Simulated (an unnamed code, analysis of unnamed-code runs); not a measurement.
**Capture and optical transitions at V_O in MgO (Fm-3m) (+2/+1)**

How strongly does a change of charge at V_O couple to the lattice of MgO (Fm-3m)? We take a cell of 54 host atoms with 1 O taken out, with the states relaxed beforehand.

Main program and level: unnamed code; plane-wave PAW DFT, PBEsol; two charge states of a defect supercell on the line between their minima, with what follows for optical transitions and capture.

## 1. Set-up

The cell holds 53 atoms: 27 Mg and 26 O. Cell: a = 8.941 Å, b = 8.941 Å, c = 8.941 Å, α = 60.0°, β = 60.0°, γ = 60.0°. It derives from MgO (space group Fm-3m). Nearest the centre at fractional (0.500, 0.500, 0.500): Mg32 at 2.21 Å, Mg44 at 2.21 Å, Mg28 at 2.21 Å, Mg50 at 2.21 Å, Mg34 at 2.22 Å, Mg46 at 2.22 Å, O26 at 2.95 Å, O10 at 2.95 Å. The cell carries charge +1.

The host's dielectric constants go in as inputs: 3.24 for the electrons alone, 10.37 with the ions, from a response run on this crystal (DFPT, PBEsol) at that run's own cell.

The cell's shortest repeat is 8.9 Å.

Found beforehand by place-levels on the two relaxed states: the level (+2/+1) lies 1.47 eV above the valence top of a gap of 4.62 eV (PBEsol). Its points were sampled on a finer mesh than the zone-centre runs below, since the zone centre alone misses the host's energy in this cell.

## 2. Charge +1 at its own minimum

This point is the zero of the line: the relaxed structure of the state that holds the electron.

cc2.qp1_M1.l0/input.yaml

```yaml
crystal:
  lattice:
    - [0.0, 6.32229854, 6.32229854]
    - [6.32229854, 0.0, 6.32229854]
    - [6.32229854, 6.32229854, 0.0]
  atoms:
    - { symbol: Mg, position: [9.74229e-06, 8.5823e-07, 0.00050463153] }
    - { symbol: O, position: [0.16647111372, 0.16645273901, 0.16696418828] }
    - { symbol: Mg, position: [7.73886e-06, -1.3784e-07, 0.33343218382] }
    - { symbol: O, position: [0.16647081087, 0.16645446938, 0.50113010311] }
    - { symbol: Mg, position: [9.35984e-06, 4.8097e-07, 0.66758288844] }
    - { symbol: O, position: [0.16553978362, 0.16552545684, 0.83497625225] }
    - { symbol: Mg, position: [1.166561e-05, 0.33292127047, 0.00050529283] }
    - { symbol: O, position: [0.16646770145, 0.50062052057, 0.16696324276] }
    - { symbol: Mg, position: [0.00052406824, 0.33316020687, 0.3336684702] }
    - { symbol: O, position: [0.1695551337, 0.49999765298, 0.50050420284] }
    - { symbol: Mg, position: [1.23251e-05, 0.33292204426, 0.66758110585] }
    - { symbol: O, position: [0.16956208053, 0.49999488034, 0.83095526811] }
    - { symbol: Mg, position: [1.268744e-05, 0.66707814804, 0.00050439959] }
    - { symbol: O, position: [0.16553671882, 0.83446985998, 0.16603390728] }
    - { symbol: Mg, position: [1.198193e-05, 0.66707413335, 0.33342951556] }
    - { symbol: O, position: [0.16955693847, 0.83045168039, 0.50050752562] }
    - { symbol: Mg, position: [-0.00050083689, 0.66683592255, 0.66734176855] }
    - { symbol: O, position: [0.16553597912, 0.83447089936, 0.8349808648] }
    - { symbol: Mg, position: [0.33293459441, -3.86221e-06, 0.00050615454] }
    - { symbol: O, position: [0.5006376654, 0.1664565929, 0.16696242878] }
    - { symbol: Mg, position: [0.33317344881, 0.00051354118, 0.33366696118] }
    - { symbol: O, position: [0.50001200818, 0.16954223631, 0.50050543827] }
    - { symbol: Mg, position: [0.33293486468, -3.33959e-06, 0.66758197864] }
    - { symbol: O, position: [0.50001268836, 0.16954425992, 0.83095881149] }
    - { symbol: Mg, position: [0.33317256366, 0.33316009439, 0.00101956736] }
    - { symbol: O, position: [0.50000935284, 0.49999894683, 0.17004821168] }
    - { symbol: Mg, position: [0.33317296278, 0.33315994107, 0.33366713453] }
    - { symbol: Mg, position: [0.32502548274, 0.32501323265, 0.67548585463] }
    - { symbol: O, position: [0.50000985306, 0.49999825022, 0.83096007379] }
    - { symbol: Mg, position: [0.33293557205, 0.66707263822, 0.00050827313] }
    - { symbol: O, position: [0.500012456, 0.83045180461, 0.17005149687] }
    - { symbol: Mg, position: [0.32502622351, 0.67498229772, 0.32552083826] }
    - { symbol: O, position: [0.50001188932, 0.83045067796, 0.50050532845] }
    - { symbol: Mg, position: [0.32502594559, 0.67498510435, 0.67548875763] }
    - { symbol: O, position: [0.49938683999, 0.83353880236, 0.83404613192] }
    - { symbol: Mg, position: [0.66708861794, -1.58631e-06, 0.0005047228] }
    - { symbol: O, position: [0.83448360224, 0.16552443376, 0.1660326941] }
    - { symbol: Mg, position: [0.66708666771, -1.97646e-06, 0.33342840724] }
    - { symbol: O, position: [0.83046418067, 0.16954388562, 0.50050795619] }
    - { symbol: Mg, position: [0.66684676789, -0.00051609518, 0.66734419265] }
    - { symbol: O, position: [0.83448532876, 0.16552544465, 0.83497805969] }
    - { symbol: Mg, position: [0.66708436546, 0.33292486989, 0.00050789022] }
    - { symbol: O, position: [0.83046786214, 0.49999473001, 0.17004911703] }
    - { symbol: Mg, position: [0.67499245518, 0.32501484372, 0.32552009916] }
    - { symbol: O, position: [0.83046376131, 0.49999707901, 0.50050499028] }
    - { symbol: Mg, position: [0.67499581377, 0.32501194958, 0.67549180607] }
    - { symbol: O, position: [0.8335540159, 0.49937096957, 0.83404619972] }
    - { symbol: Mg, position: [0.66685032007, 0.66683526712, -8.79645e-06] }
    - { symbol: O, position: [0.83448573295, 0.8344697591, 0.16603091422] }
    - { symbol: Mg, position: [0.67500052165, 0.67498021389, 0.32551771226] }
    - { symbol: O, position: [0.83355209353, 0.83353909022, 0.49988071206] }
    - { symbol: Mg, position: [0.6668506177, 0.6668351048, 0.66734501182] }
    - { symbol: O, position: [0.83355349656, 0.83353927936, 0.83404644667] }
  host:
    repeats: [3, 3, 3]
    atoms:
      - { symbol: Mg, position: [0.0, 0.0, 0.0] }
      - { symbol: O, position: [0.5, 0.5, 0.5] }
total_charge: 1
basis:
  ecutwfc: 420
  xc_grid: 2
hamiltonian:
  xc: pbesol
  pseudopotentials: { kind: paw, paw: { folder: soft_1 }, xc_functional: pbe }
kpoints:
  mp_grid: { grid: [1, 1, 1] }
magnetization:
  spin_polarized: true
  initial_magnetization: 1
  spin_locking: { lock_magnetization: hard }
scf:
  occupations: { method: fermi_dirac, width: 0.01 }
  max_iter: 100
output:
  forces: true
  charged_corrections:
    epsilon: 3.24
    static_epsilon: 10.37
    defect_position: [0.5, 0.5, 0.5]
  eigenvalues: true
checkpoint:
  read: "../qp1_M1.relax_smeared.run"
  write: "../cc2.qp1_M1.l0.run"
  compress: false
  write_wavefunctions: false
  write_every: 100000
```

Launch:

```sh
$ dft run input.yaml --threads 4 --pin off --max-ram 11304MiB --backend cpu --events-out ev --progress --plain --runs-dir out
```

Numbers of over 12 decimals in the logs are rounded to 6 here.

The log of the run:

```text
[... repeated set-up lines and file paths are left out, and long positions are rounded to six places ...]
Warning: the atoms were moved onto the symmetric positions of the space group found under crystal.symmetry.tolerance 1.0e-5 (fractional; [...]
Warning: checkpoint.read: the run can stay near the saved state's solution: 52 site(s) moved relative to the saved geometry (max |Δs| = 5.555e-6 fractional); [...]
Engine: dft, aarch64-unknown-linux-gnu
Pseudopotentials: kind: paw
Pseudopotential: Mg, paw, valence charge 10, recommended cutoff 420 eV (normal), soft_1/Mg.paw
Pseudopotential: O, paw, valence charge 6, recommended cutoff 420 eV (normal), soft_1/O.paw
Functional definition: PBEsol
  exchange = pbesol_x
  correlation = pbesol_c
Crystal: 53 atoms, lattice volume = 505.423 Å³
Basis set: ecut = 420 eV, 9841 PW (Γ), exchange–correlation on 120×120×120 points (8 copies of the dense FFT grid, shifted against one another)
Bands: 266, of which v1, the nominal top of the filled ones, is band 213 counted from 1 (212 counted from 0)
Symmetry: 48 space group operations
Space group: Fm-3m (ITA 225), of the structure as read, at distance tolerance 8.0e-5 Å
Magnetic group: BNS 225.116 (UNI 1618), of the structure as read, at distance tolerance 8.0e-5 Å
k-points: 1
Non-local potential: Mg, projectors of the file, l = 0: 3, l = 1: 2, l = 2: 1
Non-local potential: O, projectors of the file, l = 0: 2, l = 1: 2, l = 2: 1
PAW form: soft (Blöchl's): semilocal exchange-correlation on the pseudo side does not see the compensation charge
PAW frozen core: Mg, regenerated for the run's functional, and the local potential with it (the file was generated under x = pbe(κ = 0.804, μ = 0.219515), c = pbe(β = 0.066725))
PAW frozen core: O, regenerated for the run's functional, and the local potential with it (the file was generated under x = pbe(κ = 0.804, μ = 0.219515), c = pbe(β = 0.066725))
PAW one-centre angular grid: Mg, 110 points (default); XC on 64 Gauss nodes
PAW one-centre angular grid: O, 110 points (default); XC on 64 Gauss nodes
Initial density: read from a saved state, or passed on in memory by an earlier SCF of this step, an earlier step, the calling program or the single point that the run made first, carried with its atoms to this geometry
Starting moments: Σ|m| = 1 μB on 53 of 53 sites; this step starts from the density that it was given
Initial wavefunctions: pseudopotential atomic-orbital guess
Functional: x = pbesol(κ = 0.804, μ = 0.123457), c = pbesol(β = 0.046)
iter 1 solved again at ethr=1.16e-7 eV; its pass at ethr=3.10e-3 eV (dr2=4.92e-4 eV) is discarded
SCF iter   1: F=—  HF=-66292.073512 eV  |F-HF|=—  |Δ(HF+E_count)|=         —  Δρ=9.18e-7 (↑8.59e-7 ↓9.18e-7)  dr2=8.32e-9  dr2_m=9.93e-10  M=1.000 μB ∫|m|=1.055 μB  β_m=0.30  ethr=1.16e-7  ⟨swp⟩=4.5  Hψ=3630  notcnv=0
eigensolver tolerance schedule: the retry pair's looser diagonalisation over-reported the residual by 59122.61 of it (diagonalisation noise at an unbounded share of the residual, at the tolerance the schedule requests for it); [...]
preconditioner: auto → Resta (q_TF=auto, 2.651 Å⁻¹)  ε∞=3.4  [insulator: Δε(μ)=2.859 eV  Ē_g=15.464 eV  σ=0.010 eV  W_gap=1.00  n_scr=168 (ndim 8)  ℏωp=23.9 eV  f_vac=0.000  D(μ)=0.00/eV (n_scr^D=0)  ε∞_Penn≈3.4]
spin=Collinear: Resta preconditioning applied to the charge; magnetization (m = ρ↑ − ρ↓) channel mixes plain (no charge-response kernel on spin).
SCF iter   2: F=—  HF=-66292.072856 eV  |F-HF|=—  |Δ(HF+E_count)|=   6.55e-4  Δρ=5.69e-7 (↑4.37e-7 ↓5.69e-7)  dr2=3.65e-9  dr2_m=2.38e-10  M=1.000 μB ∫|m|=1.055 μB  β_m=0.37  ethr=1.96e-12  ⟨swp⟩=5.0  Hψ=2417  notcnv=0
SCF iter   3: F=-66292.072856 eV  HF=-66292.072856 eV  |F-HF|=1.46e-11  |Δ(HF+E_count)|=  4.37e-11  Δρ=2.79e-7 (↑2.22e-7 ↓2.79e-7)  dr2=1.09e-9  dr2_m=9.10e-11  M=1.000 μB ∫|m|=1.055 μB  ethr=1.00e-12  ⟨swp⟩=1.5  Hψ=1206  notcnv=0
SCF 1 converged in 3 iterations: F = -66292.072856 eV  dr2 = 1.09e-9
  greatest PAW one-centre occupation: 1.000 electrons in one spin orbital (limit 2), on the Mg atom at site 0 (counted from 0), in its partial waves of l = 0
SCF converged after 3 iterations
Magnetization: 1.0000 μB (213.0000 up, 212.0000 down)
Absolute magnetization: 1.0481 μB (∫|ρ↑−ρ↓|, with the PAW one-centre terms)
Spin contamination: 0.0026 ħ² per cell (⟨S²⟩ above its minimum at these occupations)
Per-site moments (μB) at R_I (Å): [(0.000144932, 0.863371), (0.000514328, 0.868229), (0.00142974, 0.868229), [... 50 left out ...]
Free energy (F): -66292.072856 eV
Harris-Foulkes:  -66292.072856 eV  (|F-HF|=1.46e-11)
Internal energy: -66292.072856 eV  (E = F + TS)
E sigma→0 (E₀):  -66292.072856 eV
Fermi energy:    9.988178 (↑ 11.127951, ↓ 9.229066) eV
--- Per-component energies (eV) ---
  E_band       = -7983.800022
  E_kinetic    = 6377.331868
  E_local      = -46264.108009  (includes V_loc(G=0)·N_el)
  E_nonlocal   = 6633.657556
  E_hartree    = 15431.344525
  E_xc         = -2601.498017
  E_vxc        = -3351.016079  (∫ρ·V_xc dr)
  E_paw        = -11895.472305  (= ΣΔE_a)
  E_vpaw       = -2242.375205  (= ΣTr[D̂ρ^β])
  E_aug_tail   = 0.018900  (compensation charges beyond the density's cutoff)
  E_ewald      = -33975.854143
  E_core_change = 2.506769  (= ΣΔE_core)
  E_smearing   = -0.000000  (= −TS)
  E_closure    = 0.000000  (closes the sum)
  E_deformation_potential = 18.046856  (in the stress; not in F)
  Σ components = -66292.072856   (vs F -66292.072856, Δ=0.00e0)
--- Forces (eV/Å), atoms counted from 1 ---
  atom   1  Mg     0.00000000    -0.00000000    -0.00000000
  atom   2  O      0.00004461     0.00004461     0.00004461
  [... 7 atoms left out ...]
  atom  10  O      0.00000000    -0.00000718    -0.00000718
  [... 11 atoms left out ...]
  atom  22  O     -0.00000718    -0.00000000    -0.00000718
  [... 3 atoms left out ...]
  atom  26  O     -0.00000718    -0.00000718     0.00000000
  [... 1 atom left out ...]
  atom  28  Mg     0.00000000     0.00000000     0.00041151
  [... 2 atoms left out ...]
  atom  31  O      0.00000000    -0.00000718     0.00000718
  atom  32  Mg     0.00000000     0.00041151    -0.00000000
  [... 1 atom left out ...]
  atom  34  Mg    -0.00041151     0.00000000     0.00000000
  [... 9 atoms left out ...]
  atom  44  Mg     0.00041151     0.00000000     0.00000000
  [... 1 atom left out ...]
  atom  46  Mg     0.00000000    -0.00041151    -0.00000000
  [... 3 atoms left out ...]
  atom  50  Mg     0.00000000     0.00000000    -0.00041151
  [... 3 atoms left out ...]
  max |Σ_I F_I| component: 1.76e-19 eV/Å
--- Charged-cell corrections in eV (Makov–Payne, q = +1.000 e, ε = 3.240 of the electrons, 10.370 with the ions) ---
  F (periodic)     = -66292.072856  (uncorrected; the corrections below are reported, never added to it)
  E_corr1          = +0.805746  (monopole, q²α_M/2εL)
  F Makov-Payne    = n/a  (the rows are of the electrons' constant alone; dft place-levels tells what screens the charge)
  no potential alignment in this run, which stands beside a crystal: run the host's input off dft write-host-input, and read the two finished runs by dft place-levels (neither reads a slab, a wire or a sheet, whose cell leaves a vacuum)
--- Band table (eV) ---
  k-point 0 ↑: bands = ["-64.2493", "-64.2478", "-64.2478", "-64.2478", [... 258 left out ...] "20.0232", "20.0232", "20.1187", "20.1187"]
  k-point 0 ↓: bands = ["-64.2398", "-64.2383", "-64.2383", "-64.2383", [... 258 left out ...] "20.1251", "20.1251", "20.1309", "20.1309"]
```

Run time: 6.7 s. Hardware: 4 threads of Arm Neoverse V1, shared host; peak memory 0.97 GiB.

## 3. The two energy curves

To see how much energy the lattice takes up, both states are solved on one line of structures that joins their minima and runs past them.

Structures on the straight line R(λ) = R₀ + λ (R₁ − R₀), with the centre of mass held: λ = 0 is the minimum of charge +1, λ = 1 that of charge +2. Each run starts from a saved state.

One of them, charge +2, at λ = -0.5:

The input cc2.qp2.lm0.5/input.yaml repeats cc2.qp1_M1.l0/input.yaml but for the atoms, which stand at λ = -0.5, and these sections:

```yaml
total_charge: 2
output:
  forces: true
  charged_corrections:
    epsilon: 3.24
    static_epsilon: 10.37
    defect_position: [0.5, 0.5, 0.5]
checkpoint:
  read: "../qp2.relax_smeared.run"
  write: "../cc2.qp2.lm0.5.run"
  compress: false
  write_wavefunctions: false
  write_every: 100000
```

Left out against it: magnetization.

The log of the run:

```text
[...]
Warning: at least one further symmetry operation maps every atom of the structure, as the run holds it, onto an atom to within 1.29e-5 (fractional), and is not used: to satisfy it, and what else the atoms miss by up to 2.00e-5, twice [...]
[...]
Crystal: 53 atoms, lattice volume = 505.423 Å³
[...]
[... 8 atoms left out ...]
  atom  43  O      0.73857810    -0.00015515    -0.73815649
  atom  44  Mg    -2.24975983     0.00036346     0.00021142
  [... 1 atom left out ...]
  atom  46  Mg     0.00019697     2.24939705    -0.00006185
  [... 3 atoms left out ...]
  atom  50  Mg     0.00040715    -0.00001083     2.24909196
  [... 3 atoms left out ...]
  max |Σ_I F_I| component: 1.38e-5 eV/Å
[...]
E_corr1          = +3.222983  (monopole, q²α_M/2εL)
[...]
--- Band table (eV) ---
[...]
[key lines of the parts left out:]
SCF converged after 7 iterations
Free energy (F): -66300.440017 eV
Fermi energy:    8.199496 eV
```

Wall time 4.5 s (4 threads); peak memory 0.69 GiB.

One of them, charge +1, moment 1, at λ = -0.5:

The input cc2.qp1_M1.lm0.5/input.yaml has the atoms of cc2.qp2.lm0.5/input.yaml; these sections differ:

```yaml
total_charge: 1
magnetization:
  spin_polarized: true
  initial_magnetization: 1
  spin_locking: { lock_magnetization: hard }
checkpoint:
  read: "../qp1_M1.relax_smeared.run"
  write: "../cc2.qp1_M1.lm0.5.run"
  compress: false
  write_wavefunctions: false
  write_every: 100000
```

The log of the run:

```text
[...]
Crystal: 53 atoms, lattice volume = 505.423 Å³
Basis set: ecut = 420 eV, 9841 PW (Γ), exchange–correlation on 120×120×120 points (8 copies of the dense FFT grid, shifted against one another)
Bands: 266, of which v1, the nominal top of the filled ones, is band 213 counted from 1 (212 counted from 0)
Symmetry: 1 space group operations
[...]
atom  44  Mg    -0.72694462     0.00033921     0.00024610
  [... 1 atom left out ...]
  atom  46  Mg     0.00010429     0.72672810    -0.00011406
  [... 3 atoms left out ...]
  atom  50  Mg     0.00036666    -0.00001915     0.72644959
  [... 3 atoms left out ...]
  max |Σ_I F_I| component: 1.43e-6 eV/Å
[...]
E_corr1          = +0.805746  (monopole, q²α_M/2εL)
[...]
--- Band table (eV) ---
[...]
[key lines of the parts left out:]
SCF converged after 7 iterations
Magnetization: 1.0000 μB (213.0000 up, 212.0000 down)
Free energy (F): -66291.946021 eV
Fermi energy:    9.490482 (↑ 10.879387, ↓ 9.012421) eV
```

Elapsed: 8.2 s, on 4 threads; peak memory 0.98 GiB; 31 s of CPU time.

Energies over each state's lowest point (eV):

| λ | Q (amu½ Å) | charge +2 | charge +1, moment 1 |
| --- | --- | --- | --- |
| -0.5 | -0.555 | 1.1574 | 0.1268 |
| -0.25 | -0.277 | 0.8062 | 0.0316 |
| 0 | 0.000 | 0.5175 | 0.0000 |
| 0.25 | 0.277 | 0.2920 | 0.0314 |
| 0.5 | 0.555 | 0.1301 | 0.1248 |
| 0.75 | 0.832 | 0.0326 | 0.2792 |
| 1 | 1.109 | 0.0000 | 0.4933 |
| 1.25 | 1.387 | 0.0330 | 0.7654 |
| 1.5 | 1.664 | 0.1321 | 1.0939 |

The 18 points took 1.9 min together, 5.7 s each at the median.

On a common scale the upper curve is charge +2 with an electron at the conduction bottom, so its minimum is set 3.16 eV (gap less level) over that of charge +1.

## 4. The curves put together

Each curve is fitted by a parabola E = ½ Ω² Q² through its own minimum; ħΩ is the phonon energy of the one effective mode and S = relaxation energy / ħΩ its Huang–Rhys factor.

ΔQ = 1.109 amu½ Å, ΔR = 0.237 Å, so the mode's mass is 21.9 amu.

```
              state  ħΩ (meV)  relaxation energy (eV)     S  largest miss of the parabola (meV)
          charge +2      59.2                   0.518  8.75                                 3.3
charge +1, moment 1      57.6                   0.493  8.56                                 5.4
```

Move from the lower to the upper state's minimum by atom:

| atom | x (Å) | y (Å) | z (Å) | size |
| --- | --- | --- | --- | --- |
| Mg44 | -0.0810 | 0.0000 | 0.0000 | 0.0810 |
| Mg46 | 0.0000 | 0.0810 | 0.0000 | 0.0810 |
| Mg28 | 0.0000 | 0.0000 | -0.0810 | 0.0810 |
| Mg32 | 0.0000 | -0.0810 | 0.0000 | 0.0810 |
| Mg50 | 0.0000 | 0.0000 | 0.0810 | 0.0810 |
| Mg34 | 0.0810 | 0.0000 | 0.0000 | 0.0810 |
| O22 | 0.0240 | 0.0000 | 0.0240 | 0.0339 |
| O31 | 0.0000 | 0.0240 | -0.0240 | 0.0339 |
| O29 | -0.0240 | -0.0240 | 0.0000 | 0.0339 |
| O39 | 0.0240 | -0.0240 | 0.0000 | 0.0339 |
| O45 | 0.0000 | -0.0240 | -0.0240 | 0.0339 |
| O12 | -0.0240 | 0.0000 | 0.0240 | 0.0339 |

[end of part 1 of 3]

[Logs are printed without paths, hosts, clocks, repeated set-up lines and the standing remarks that a program may print on its own settings, such as how far it seeks lower states.]

[Hosts, paths, dates, database ids (printed as entryN), source tags and the programs' standing remarks are cut or masked in the printed files.]

[For some hosts the program warned that the k-mesh of the response run may be too coarse for force constants and the static dielectric constant; such warnings are not shown here.]
